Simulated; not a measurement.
# CeCuSn: parallel and opposed starts, part 2 of 3

Does CeCuSn prefer parallel or opposed moments?

Plane-wave spin-polarised DFT; first run at PBE with U = 6 eV on Ce f; each input names its own settings.

So far, largest site moment (μB): step 2 (order 1, typed as ferro ++) 1.02.

In doubt: a part-filled 4f shell, where there is one, can sit in one of many states, so energies may not be the lowest and differences between runs may mislead.

### Step 3. Run 2 (antiferro +−)

Level of this step: PBE with U = 6 eV on Ce f; plane-wave spin-polarised DFT, collinear, default PAW files, self-consistent single point.

Now an order with opposed moments, at the same cutoff and smearing.

The shells start from the occupation matrices of the lowest run so far, in the hope that the orders share one orbital state.

input.yaml

```yaml
crystal:
  lattice:
    - [4.583, 0.0, 0.0]
    - [-2.2915, 3.9689944255, 0.0]
    - [0.0, 0.0, 7.865]
  atoms:
    - { symbol: Ce, position: [0.0, 0.0, 0.0], spin: 1.0 }
    - { symbol: Ce, position: [0.0, 0.0, 0.5], spin: -1.0 }
    - { symbol: Cu, position: [0.3333333333, 0.6666666667, 0.25] }
    - { symbol: Cu, position: [0.6666666667, 0.3333333333, 0.75] }
    - { symbol: Sn, position: [0.3333333333, 0.6666666667, 0.75] }
    - { symbol: Sn, position: [0.6666666667, 0.3333333333, 0.25] }
magnetization:
  spin_polarized: true
kpoints:
  mp_grid: { grid: [10, 10, 6] }
hamiltonian:
  xc: pbe
  hubbard:
    occupation_matrices:
      a0_more:
        matrix:
          - [0.5652, 0.0, 0.0, 0.0, 0.0, 0.0, 0.4902]
          - [0.0, 0.0043, 0.0, 0.0, 0.0007, 0.0, 0.0]
          - [0.0, 0.0, 0.0043, 0.0007, 0.0, 0.0, 0.0]
          - [0.0, 0.0, 0.0007, 0.0063, 0.0, 0.0, 0.0]
          - [0.0, 0.0007, 0.0, 0.0, 0.0063, 0.0, 0.0]
          - [0.0, 0.0, 0.0, 0.0, 0.0, 0.0029, 0.0]
          - [0.4902, 0.0, 0.0, 0.0, 0.0, 0.0, 0.4293]
      a0_less:
        matrix:
          - [0.0021, 0.0, 0.0, 0.0, 0.0, 0.0, 0.0003]
          - [0.0, 0.0039, 0.0, 0.0, 0.0005, 0.0, 0.0]
          - [0.0, 0.0, 0.0039, 0.0005, 0.0, 0.0, 0.0]
          - [0.0, 0.0, 0.0005, 0.0059, 0.0, 0.0, 0.0]
          - [0.0, 0.0005, 0.0, 0.0, 0.0059, 0.0, 0.0]
          - [0.0, 0.0, 0.0, 0.0, 0.0, 0.0028, 0.0]
          - [0.0003, 0.0, 0.0, 0.0, 0.0, 0.0, 0.0029]
      a1_more:
        matrix:
          - [0.5652, 0.0, 0.0, 0.0, 0.0, 0.0, -0.4902]
          - [0.0, 0.0043, 0.0, 0.0, -0.0007, 0.0, 0.0]
          - [0.0, 0.0, 0.0043, -0.0007, 0.0, 0.0, 0.0]
          - [0.0, 0.0, -0.0007, 0.0063, 0.0, 0.0, 0.0]
          - [0.0, -0.0007, 0.0, 0.0, 0.0063, 0.0, 0.0]
          - [0.0, 0.0, 0.0, 0.0, 0.0, 0.0029, 0.0]
          - [-0.4902, 0.0, 0.0, 0.0, 0.0, 0.0, 0.4293]
      a1_less:
        matrix:
          - [0.0021, 0.0, 0.0, 0.0, 0.0, 0.0, -0.0003]
          - [0.0, 0.0039, 0.0, 0.0, -0.0005, 0.0, 0.0]
          - [0.0, 0.0, 0.0039, -0.0005, 0.0, 0.0, 0.0]
          - [0.0, 0.0, -0.0005, 0.0059, 0.0, 0.0, 0.0]
          - [0.0, -0.0005, 0.0, 0.0, 0.0059, 0.0, 0.0]
          - [0.0, 0.0, 0.0, 0.0, 0.0, 0.0028, 0.0]
          - [-0.0003, 0.0, 0.0, 0.0, 0.0, 0.0, 0.0029]
    sites:
      - { site: 0, l: f, u_eff: 6.0, starting_ns: [{ spin: up, occupation_matrix: a0_more }, { spin: down, occupation_matrix: a0_less }] }
      - { site: 1, l: f, u_eff: 6.0, starting_ns: [{ spin: up, occupation_matrix: a1_less }, { spin: down, occupation_matrix: a1_more }] }
scf:
  occupations: { method: fermi_dirac, width: 0.1 }
  lower_state_search: "off"
checkpoint:
  write: ground.run
  compress: false
  write_wavefunctions: false
  write_every: 100000
```

Started as:

```bash
> dft run input.yaml --threads 4 --pin off --max-ram 8192MiB --backend cpu --events-out ev --progress --plain --runs-dir out
```

Numbers of over 12 decimals in the logs are rounded to 6 here.

Output:

```text
[...]
band count auto-derived: 64, from the close of a first SCF at 56 (N_el = 90.0; filled up to band 45; 56 by the electrons, moments and atoms)
[...]
Crystal: 6 atoms, lattice volume = 143.064 Å³
Basis set: ecut = 420 eV, 2817 PW (Γ)
Bands: 56, of which v1, the nominal top of the filled ones, is band 45 counted from 1 (44 counted from 0)
Symmetry: 12 space group operations
[...]
k-points: 72 of 600
[...]
Starting moments: Σ|m| = 2 μB on 2 of 6 sites
Starting magnetic order: altermagnet, g-wave, bulk spin-momentum locking; spin-degenerate planes through Γ normal to [0 0 1], [1 -1 0], [1 2 0], [2 1 0] of the run's lattice
[...]
SCF iter   1: F=—  HF=-38460.659418 eV  |F-HF|=—  |Δ(HF+E_count)|=         —  Δρ=1.76e-1 (↑1.76e-1 ↓1.76e-1)  dr2=1.32e2  dr2_m=1.03e0  M=-0.000 μB ∫|m|=1.996 μB  β_m=1.00  ethr=3.10e-3  ⟨swp⟩=9.3  Hψ=40599  notcnv=0  defer=2
[...]
SCF iter   6: F=—  HF=-38451.792329 eV  |F-HF|=—  |Δ(HF+E_count)|=   6.51e-2  Δρ=4.06e-3 (↑4.06e-3 ↓4.05e-3)  dr2=7.20e-2  dr2_m=4.44e-4  M=0.000 μB ∫|m|=2.173 μB  β_m=0.30  ethr=8.64e-4  ⟨swp⟩=6.9  Hψ=20126  notcnv=0  defer=227
[...]
spin-set hold released at iteration 6 (site moments contracting): the magnetisation degrees of freedom join the quasi-Newton model from the next iteration; the mixer history was flushed
SCF iter   7: F=—  HF=-38451.803235 eV  |F-HF|=—  |Δ(HF+E_count)|=   1.09e-2  Δρ=1.97e-3 (↑1.96e-3 ↓1.97e-3)  dr2=2.03e-2  dr2_m=1.90e-4  M=0.000 μB ∫|m|=2.175 μB  β_m=0.52  ethr=8.00e-5  ⟨swp⟩=2.7  Hψ=13945  notcnv=0  defer=220
[...]
SCF iter  16: F=-38451.813745 eV  HF=-38451.813745 eV  |F-HF|=2.02e-8  |Δ(HF+E_count)|=   9.90e-7  Δρ=2.15e-6 (↑2.15e-6 ↓2.15e-6)  dr2=5.00e-8  dr2_m=7.07e-10  M=0.000 μB ∫|m|=2.181 μB  ethr=1.11e-10  ⟨swp⟩=4.6  Hψ=33464  notcnv=0
SCF 1, on 56 bands, converged in 16 iterations: F = -38451.813745 eV; the run's SCF on all bands comes behind
[...]
The result of the SCF on 56 bands, without forces or a stress, told ahead of the SCF on all bands, whose result is the run's:
SCF converged after 16 iterations
Magnetization: 0.0000 μB (45.0000 up, 45.0000 down)
Absolute magnetization: 2.1499 μB (∫|ρ↑−ρ↓|, with the PAW one-centre terms)
[...]
Per-site moments (μB) at R_I (Å): [(1.006414, 1.359839), (-1.006412, 1.359839), (-6.293797361392021e-8, 1.091473), (-6.29379736983046e-8, 1.091473), (-5.498685719929288e-7, 1.091473), (-5.498685720313107e-7, 1.091473)]
Free energy (F): -38451.813745 eV
[...]
Internal energy: -38451.737915 eV  (E = F + TS)
E sigma→0 (E₀):  -38451.775830 eV
Entropy (-TS):   -0.075830 eV (-12.638 meV/atom)
Fermi energy:    12.648056 eV
[...]
--- Specified on-site occupations, and those of the state reported ---
  electrons in the specified blocks: 2.0920 specified, 2.0925 found
  site 1 (l=f) ↓: largest change of an orbital's occupation 0.0039; electrons 1.0186 specified, 1.0196 found; spectral distance 0.0006
  site 0 (l=f) ↑: largest change of an orbital's occupation 0.0039; electrons 1.0186 specified, 1.0196 found; spectral distance 0.0006
[...]
--- Band table (eV; the first three rows and the last of 144) ---
  k-point 0 ↑: bands = [... 41 lower, 11.7841, 12.6873, 13.3892, 13.3892, 13.8328, 13.8328, 13.9218, 14.2435, ... 7 higher]
  k-point 1 ↑: bands = [... 41 lower, 11.8574, 12.6025, 13.3761, 13.3761, 13.4795, 13.4795, 13.7830, 14.2241, ... 7 higher]
  k-point 2 ↑: bands = [... 41 lower, 12.0677, 12.1164, 12.8445, 12.8445, 13.7271, 13.7271, 13.8208, 14.3057, ... 7 higher]
  k-point 71 ↓: bands = [... 41 lower, 10.5691, 10.5789, 12.1297, 12.1302, 13.0400, 13.0405, 14.9525, 15.1829, ... 7 higher]
Bands: 64, of which v1, the nominal top of the filled ones, is band 45 counted from 1 (44 counted from 0)
[...]
Starting moments: Σ|m| = 2 μB on 2 of 6 sites; this step starts from the density that it was given
iter 1 solved again at ethr=1.14e-7 eV; its pass at ethr=3.10e-3 eV (dr2=1.03e-4 eV) is discarded
[...]
SCF iter   2: F=-38451.813745 eV  HF=-38451.813745 eV  |F-HF|=1.06e-8  |Δ(HF+E_count)|=   1.16e-7  Δρ=1.89e-6 (↑1.89e-6 ↓1.87e-6)  dr2=3.58e-8  dr2_m=6.30e-10  M=0.000 μB ∫|m|=2.181 μB  ethr=5.94e-11  ⟨swp⟩=9.1  Hψ=41147  notcnv=0
SCF 2 converged in 2 iterations: F = -38451.813745 eV  dr2 = 3.58e-8
SCF converged after 18 iterations (16 of them on 56 bands)
Magnetization: 0.0000 μB (45.0000 up, 45.0000 down)
Absolute magnetization: 2.1499 μB (∫|ρ↑−ρ↓|, with the PAW one-centre terms)
[...]
Per-site moments (μB) at R_I (Å): [(1.006415, 1.359839), (-1.006413, 1.359839), (-4.774208075330816e-8, 1.091473), (-4.7742081075997716e-8, 1.091473), (-4.435927421857082e-7, 1.091473), (-4.4359274248786277e-7, 1.091473)]
Free energy (F): -38451.813745 eV
[...]
Internal energy: -38451.737915 eV  (E = F + TS)
E sigma→0 (E₀):  -38451.775830 eV
Entropy (-TS):   -0.075830 eV (-12.638 meV/atom)
Fermi energy:    12.648047 eV
[...]
--- Specified on-site occupations, and those of the state reported ---
  electrons in the specified blocks: 2.0920 specified, 2.0925 found
[...]
--- Band table (eV; the first three rows and the last of 144) ---
  k-point 0 ↑: bands = [... 41 lower, 11.7841, 12.6873, 13.3891, 13.3891, 13.8328, 13.8328, 13.9218, 14.2435, ... 15 higher]
  k-point 1 ↑: bands = [... 41 lower, 11.8574, 12.6025, 13.3761, 13.3761, 13.4795, 13.4795, 13.7830, 14.2241, ... 15 higher]
  k-point 2 ↑: bands = [... 41 lower, 12.0677, 12.1164, 12.8445, 12.8445, 13.7271, 13.7271, 13.8208, 14.3057, ... 15 higher]
  k-point 71 ↓: bands = [... 41 lower, 10.5691, 10.5789, 12.1297, 12.1302, 13.0400, 13.0405, 14.9525, 15.1829, ... 15 higher]
Occupation matrices written to <dir>
```

Run time: 64 s. Hardware: 4 threads of Arm Neoverse V2, shared host; peak memory 1.4 GiB.

Site moment by atom:

| atom | site moment (μB) |
| --- | --- |
| Ce1 | 1.01 |
| Ce2 | -1.01 |
| Cu3 | 0.00 |
| Cu4 | 0.00 |
| Sn5 | 0.00 |
| Sn6 | 0.00 |

The run ends antiferromagnetic, with moments up to 1.01 μB, 1.14 meV an atom above the first run in free energy.

### Step 4. Start 3: antiferro q=(0,1/2,1/2) +−+−

Wavevectors q are in fractions of the reciprocal vectors of the first cell as typed.

The shells start from the occupation matrices of the lowest run so far, in the hope that the orders share one orbital state.

The cell is doubled to 12 atoms to hold this order.

Changes to input.yaml since step 3:

```diff
@@ -3,11 +3,17 @@
     - [4.583, 0.0, 0.0]
-    - [-2.2915, 3.9689944255, 0.0]
-    - [0.0, 0.0, 7.865]
+    - [-4.583, 7.937988851, 0.0]
+    - [-2.2915, 3.9689944255, 7.865]
   atoms:
     - { symbol: Ce, position: [0.0, 0.0, 0.0], spin: 1.0 }
-    - { symbol: Ce, position: [0.0, 0.0, 0.5], spin: -1.0 }
-    - { symbol: Cu, position: [0.3333333333, 0.6666666667, 0.25] }
-    - { symbol: Cu, position: [0.6666666667, 0.3333333333, 0.75] }
-    - { symbol: Sn, position: [0.3333333333, 0.6666666667, 0.75] }
-    - { symbol: Sn, position: [0.6666666667, 0.3333333333, 0.25] }
+    - { symbol: Ce, position: [0.0, 0.5, 0.0], spin: -1.0 }
+    - { symbol: Ce, position: [0.0, 0.75, 0.5], spin: 1.0 }
+    - { symbol: Ce, position: [0.0, 0.25, 0.5], spin: -1.0 }
+    - { symbol: Cu, position: [0.3333333333, 0.2083333333, 0.25] }
+    - { symbol: Cu, position: [0.3333333333, 0.7083333333, 0.25] }
+    - { symbol: Cu, position: [0.6666666667, 0.7916666666, 0.75] }
+    - { symbol: Cu, position: [0.6666666667, 0.2916666666, 0.75] }
+    - { symbol: Sn, position: [0.3333333333, 0.9583333334, 0.75] }
+    - { symbol: Sn, position: [0.3333333333, 0.4583333333, 0.75] }
+    - { symbol: Sn, position: [0.6666666667, 0.0416666666, 0.25] }
+    - { symbol: Sn, position: [0.6666666667, 0.5416666666, 0.25] }
 magnetization:
@@ -15,3 +21,3 @@
 kpoints:
-  mp_grid: { grid: [10, 10, 6] }
+  mp_grid: { grid: [10, 5, 10] }
 hamiltonian:
@@ -58,3 +64,5 @@
       - { site: 0, l: f, u_eff: 6.0, starting_ns: [{ spin: up, occupation_matrix: a0_more }, { spin: down, occupation_matrix: a0_less }] }
-      - { site: 1, l: f, u_eff: 6.0, starting_ns: [{ spin: up, occupation_matrix: a1_less }, { spin: down, occupation_matrix: a1_more }] }
+      - { site: 1, l: f, u_eff: 6.0, starting_ns: [{ spin: up, occupation_matrix: a0_less }, { spin: down, occupation_matrix: a0_more }] }
+      - { site: 2, l: f, u_eff: 6.0, starting_ns: [{ spin: up, occupation_matrix: a1_more }, { spin: down, occupation_matrix: a1_less }] }
+      - { site: 3, l: f, u_eff: 6.0, starting_ns: [{ spin: up, occupation_matrix: a1_less }, { spin: down, occupation_matrix: a1_more }] }
 scf:
```

Output:

```text
Ce: projections on atomic orbitals take those of the free atom [Kr 4d10] 4f1 5s2 5p6 5d1 6s2, of charge +0.00 (hamiltonian.pseudopotentials.projection_atoms); the dataset's partial waves leave at most 1.4e-5 of an orbital's norm unspanned inside its sphere
Cu: projections on atomic orbitals take those of the free atom [Ne] 3s2 3p6 3d10 4s1, of charge +0.00 (hamiltonian.pseudopotentials.projection_atoms); the dataset's partial waves leave at most 2.0e-6 of an orbital's norm unspanned inside its sphere
[...]
SCF iter   8: F=—  HF=-76903.630856 eV  |F-HF|=—  |Δ(HF+E_count)|=   4.74e-3  Δρ=9.52e-4 (↑9.52e-4 ↓9.52e-4)  dr2=5.16e-3  dr2_m=1.93e-5  M=0.000 μB ∫|m|=4.465 μB  β_m=0.75  ethr=4.42e-5  ⟨swp⟩=6.0  Hψ=19952  notcnv=0  defer=639
SCF iter   9: F=—  HF=-76903.633079 eV  |F-HF|=—  |Δ(HF+E_count)|=   2.22e-3  Δρ=2.56e-4 (↑2.56e-4 ↓2.56e-4)  dr2=6.97e-4  dr2_m=9.00e-7  M=0.000 μB ∫|m|=4.466 μB  β_m=0.87  ethr=2.87e-6  ⟨swp⟩=3.6  Hψ=26254  notcnv=0  defer=576
Error: SIGTERM received: cancelled by the caller after 9 completed SCF iterations
```

Elapsed: 4.2 min, on 4 threads; peak memory 4.3 GiB.

Residual by cycle:

cycle, log10 residual and a bar from the least value:
```
        1        2.4 ##############################
        2        1.6 ##########################
        3        0.6 ####################
        4        0.7 #####################
        5        0.1 ##################
        6       -1.1 ###########
        7       -0.8 #############
        8       -2.3 #####
        9       -3.2
```

The run was cut off at its time limit.

After 9 cycles the residual stands at 7.0e-4.

The program's message: “Error: SIGTERM received: cancelled by the caller after 9 completed SCF iterations”

### Step 5. Start 4: antiferro q=(0,1/2,0) +−−+

The density is converged from the given moments; the state reached depends on that start.

To compare like with like, the orbital state of the lowest run so far is carried over.

The cell is doubled to 12 atoms to hold this order.

Changes to input.yaml since step 4:

```diff
@@ -4,3 +4,3 @@
     - [-4.583, 7.937988851, 0.0]
-    - [-2.2915, 3.9689944255, 7.865]
+    - [0.0, 0.0, 7.865]
   atoms:
@@ -8,12 +8,12 @@
     - { symbol: Ce, position: [0.0, 0.5, 0.0], spin: -1.0 }
-    - { symbol: Ce, position: [0.0, 0.75, 0.5], spin: 1.0 }
-    - { symbol: Ce, position: [0.0, 0.25, 0.5], spin: -1.0 }
-    - { symbol: Cu, position: [0.3333333333, 0.2083333333, 0.25] }
-    - { symbol: Cu, position: [0.3333333333, 0.7083333333, 0.25] }
-    - { symbol: Cu, position: [0.6666666667, 0.7916666666, 0.75] }
-    - { symbol: Cu, position: [0.6666666667, 0.2916666666, 0.75] }
-    - { symbol: Sn, position: [0.3333333333, 0.9583333334, 0.75] }
-    - { symbol: Sn, position: [0.3333333333, 0.4583333333, 0.75] }
-    - { symbol: Sn, position: [0.6666666667, 0.0416666666, 0.25] }
-    - { symbol: Sn, position: [0.6666666667, 0.5416666666, 0.25] }
+    - { symbol: Ce, position: [0.0, 0.0, 0.5], spin: -1.0 }
+    - { symbol: Ce, position: [0.0, 0.5, 0.5], spin: 1.0 }
+    - { symbol: Cu, position: [0.3333333333, 0.3333333334, 0.25] }
+    - { symbol: Cu, position: [0.3333333333, 0.8333333333, 0.25] }
+    - { symbol: Cu, position: [0.6666666667, 0.1666666666, 0.75] }
+    - { symbol: Cu, position: [0.6666666667, 0.6666666666, 0.75] }
+    - { symbol: Sn, position: [0.3333333333, 0.3333333334, 0.75] }
+    - { symbol: Sn, position: [0.3333333333, 0.8333333333, 0.75] }
+    - { symbol: Sn, position: [0.6666666667, 0.1666666666, 0.25] }
+    - { symbol: Sn, position: [0.6666666667, 0.6666666666, 0.25] }
 magnetization:
@@ -21,3 +21,3 @@
 kpoints:
-  mp_grid: { grid: [10, 5, 10] }
+  mp_grid: { grid: [10, 5, 6] }
 hamiltonian:
@@ -65,4 +65,4 @@
       - { site: 1, l: f, u_eff: 6.0, starting_ns: [{ spin: up, occupation_matrix: a0_less }, { spin: down, occupation_matrix: a0_more }] }
-      - { site: 2, l: f, u_eff: 6.0, starting_ns: [{ spin: up, occupation_matrix: a1_more }, { spin: down, occupation_matrix: a1_less }] }
-      - { site: 3, l: f, u_eff: 6.0, starting_ns: [{ spin: up, occupation_matrix: a1_less }, { spin: down, occupation_matrix: a1_more }] }
+      - { site: 2, l: f, u_eff: 6.0, starting_ns: [{ spin: up, occupation_matrix: a1_less }, { spin: down, occupation_matrix: a1_more }] }
+      - { site: 3, l: f, u_eff: 6.0, starting_ns: [{ spin: up, occupation_matrix: a1_more }, { spin: down, occupation_matrix: a1_less }] }
 scf:
```

Output:

```text
[...]
Crystal: 12 atoms, lattice volume = 286.127 Å³
Basis set: ecut = 420 eV, 5615 PW (Γ)
Bands: 111, of which v1, the nominal top of the filled ones, is band 90 counted from 1 (89 counted from 0)
Symmetry: 8 space group operations
[...]
k-points: 72 of 300
[...]
Starting moments: Σ|m| = 4 μB on 4 of 12 sites
[...]
k-point 1 ↑: bands = [... 86 lower, 12.1291, 12.4058, 12.6023, 13.2533, 13.3801, 13.3807, 13.4740, 13.4769, ... 32 higher]
  k-point 2 ↑: bands = [... 86 lower, 12.1204, 12.2121, 12.6379, 12.8432, 12.8454, 13.0957, 13.7262, 13.7276, ... 32 higher]
  k-point 71 ↓: bands = [... 86 lower, 12.1590, 12.1590, 12.2169, 12.2169, 13.0013, 13.0013, 13.0403, 13.0403, ... 32 higher]
Occupation matrices written to <dir>
[key lines of the parts left out:]
SCF converged after 18 iterations (16 of them on 111 bands)
Magnetization: 0.0000 μB (90.0000 up, 90.0000 down)
Free energy (F): -76903.627539 eV
Fermi energy:    12.647498 eV
```

Elapsed: 2.8 min, on 4 threads; peak memory 4 GiB; 10 min of CPU time.

The run ends antiferromagnetic, with moments up to 1.01 μB, 1.14 meV an atom above the first run in free energy.

### Step 6. Start 5: antiferro q=(0,0,1/2) +−+−

The shells start from the occupation matrices of the lowest run so far, in the hope that the orders share one orbital state.

This order needs a doubled cell of 12 atoms.

This run holds the same structure in another cell (b 9.166 → 4.583 Å, c 7.865 → 15.730 Å).

Changes to input.yaml since step 5:

```diff
@@ -3,17 +3,17 @@
     - [4.583, 0.0, 0.0]
-    - [-4.583, 7.937988851, 0.0]
-    - [0.0, 0.0, 7.865]
+    - [-2.2915, 3.9689944255, 0.0]
+    - [0.0, 0.0, 15.73]
   atoms:
     - { symbol: Ce, position: [0.0, 0.0, 0.0], spin: 1.0 }
-    - { symbol: Ce, position: [0.0, 0.5, 0.0], spin: -1.0 }
     - { symbol: Ce, position: [0.0, 0.0, 0.5], spin: -1.0 }
-    - { symbol: Ce, position: [0.0, 0.5, 0.5], spin: 1.0 }
-    - { symbol: Cu, position: [0.3333333333, 0.3333333334, 0.25] }
-    - { symbol: Cu, position: [0.3333333333, 0.8333333333, 0.25] }
-    - { symbol: Cu, position: [0.6666666667, 0.1666666666, 0.75] }
-    - { symbol: Cu, position: [0.6666666667, 0.6666666666, 0.75] }
-    - { symbol: Sn, position: [0.3333333333, 0.3333333334, 0.75] }
-    - { symbol: Sn, position: [0.3333333333, 0.8333333333, 0.75] }
-    - { symbol: Sn, position: [0.6666666667, 0.1666666666, 0.25] }
-    - { symbol: Sn, position: [0.6666666667, 0.6666666666, 0.25] }
+    - { symbol: Ce, position: [0.0, 0.0, 0.25], spin: 1.0 }
+    - { symbol: Ce, position: [0.0, 0.0, 0.75], spin: -1.0 }
+    - { symbol: Cu, position: [0.3333333333, 0.6666666667, 0.125] }
+    - { symbol: Cu, position: [0.3333333333, 0.6666666667, 0.625] }
+    - { symbol: Cu, position: [0.6666666667, 0.3333333333, 0.375] }
+    - { symbol: Cu, position: [0.6666666667, 0.3333333333, 0.875] }
+    - { symbol: Sn, position: [0.3333333333, 0.6666666667, 0.375] }
+    - { symbol: Sn, position: [0.3333333333, 0.6666666667, 0.875] }
+    - { symbol: Sn, position: [0.6666666667, 0.3333333333, 0.125] }
+    - { symbol: Sn, position: [0.6666666667, 0.3333333333, 0.625] }
 magnetization:
@@ -21,3 +21,3 @@
 kpoints:
-  mp_grid: { grid: [10, 5, 6] }
+  mp_grid: { grid: [10, 10, 3] }
 hamiltonian:
@@ -65,4 +65,4 @@
       - { site: 1, l: f, u_eff: 6.0, starting_ns: [{ spin: up, occupation_matrix: a0_less }, { spin: down, occupation_matrix: a0_more }] }
-      - { site: 2, l: f, u_eff: 6.0, starting_ns: [{ spin: up, occupation_matrix: a1_less }, { spin: down, occupation_matrix: a1_more }] }
-      - { site: 3, l: f, u_eff: 6.0, starting_ns: [{ spin: up, occupation_matrix: a1_more }, { spin: down, occupation_matrix: a1_less }] }
+      - { site: 2, l: f, u_eff: 6.0, starting_ns: [{ spin: up, occupation_matrix: a1_more }, { spin: down, occupation_matrix: a1_less }] }
+      - { site: 3, l: f, u_eff: 6.0, starting_ns: [{ spin: up, occupation_matrix: a1_less }, { spin: down, occupation_matrix: a1_more }] }
 scf:
```

Output:

```text
[...]
Crystal: 12 atoms, lattice volume = 286.127 Å³
Basis set: ecut = 420 eV, 5639 PW (Γ)
Bands: 111, of which v1, the nominal top of the filled ones, is band 90 counted from 1 (89 counted from 0)
Symmetry: 12 space group operations
[...]
k-points: 28 of 300 (time reversal used)
[...]
Starting moments: Σ|m| = 4 μB on 4 of 12 sites
[...]
k-point 1 ↑: bands = [... 86 lower, 12.8422, 12.8422, 13.3808, 13.3808, 13.4741, 13.4741, 13.6929, 13.7289, ... 32 higher]
  k-point 2 ↑: bands = [... 86 lower, 12.2959, 12.5165, 12.7069, 12.7097, 13.3997, 13.9099, 13.9121, 14.1039, ... 32 higher]
  k-point 27 ↓: bands = [... 86 lower, 11.7825, 11.8088, 11.9939, 12.0072, 13.1931, 13.3420, 13.5876, 13.9020, ... 32 higher]
Occupation matrices written to <dir>
[key lines of the parts left out:]
SCF converged after 19 iterations (17 of them on 111 bands)
Magnetization: 0.0000 μB (90.0000 up, 90.0000 down)
Free energy (F): -76903.632692 eV
Fermi energy:    12.648097 eV
```

The job ended after 2.4 min (4 threads; peak memory 2.1 GiB).

The run ends antiferromagnetic, with moments up to 1.01 μB, 0.710 meV an atom above the first run in free energy.

(Continued in part 3 of 3.)

[Logs and program files are shortened in this print: banners, set-up blocks, solver, clock and traceback lines can be left out without a mark of their own.]

[Logs are printed without paths, hosts, clocks, repeated set-up lines and the standing remarks that a program may print on its own settings, such as how far it seeks lower states.]

[Hosts, paths, dates, database ids (printed as entryN), source tags and the programs' standing remarks are cut or masked in the printed files.]

[Where a cell is said to come from a database of computed structures, the database is the Materials Project.]
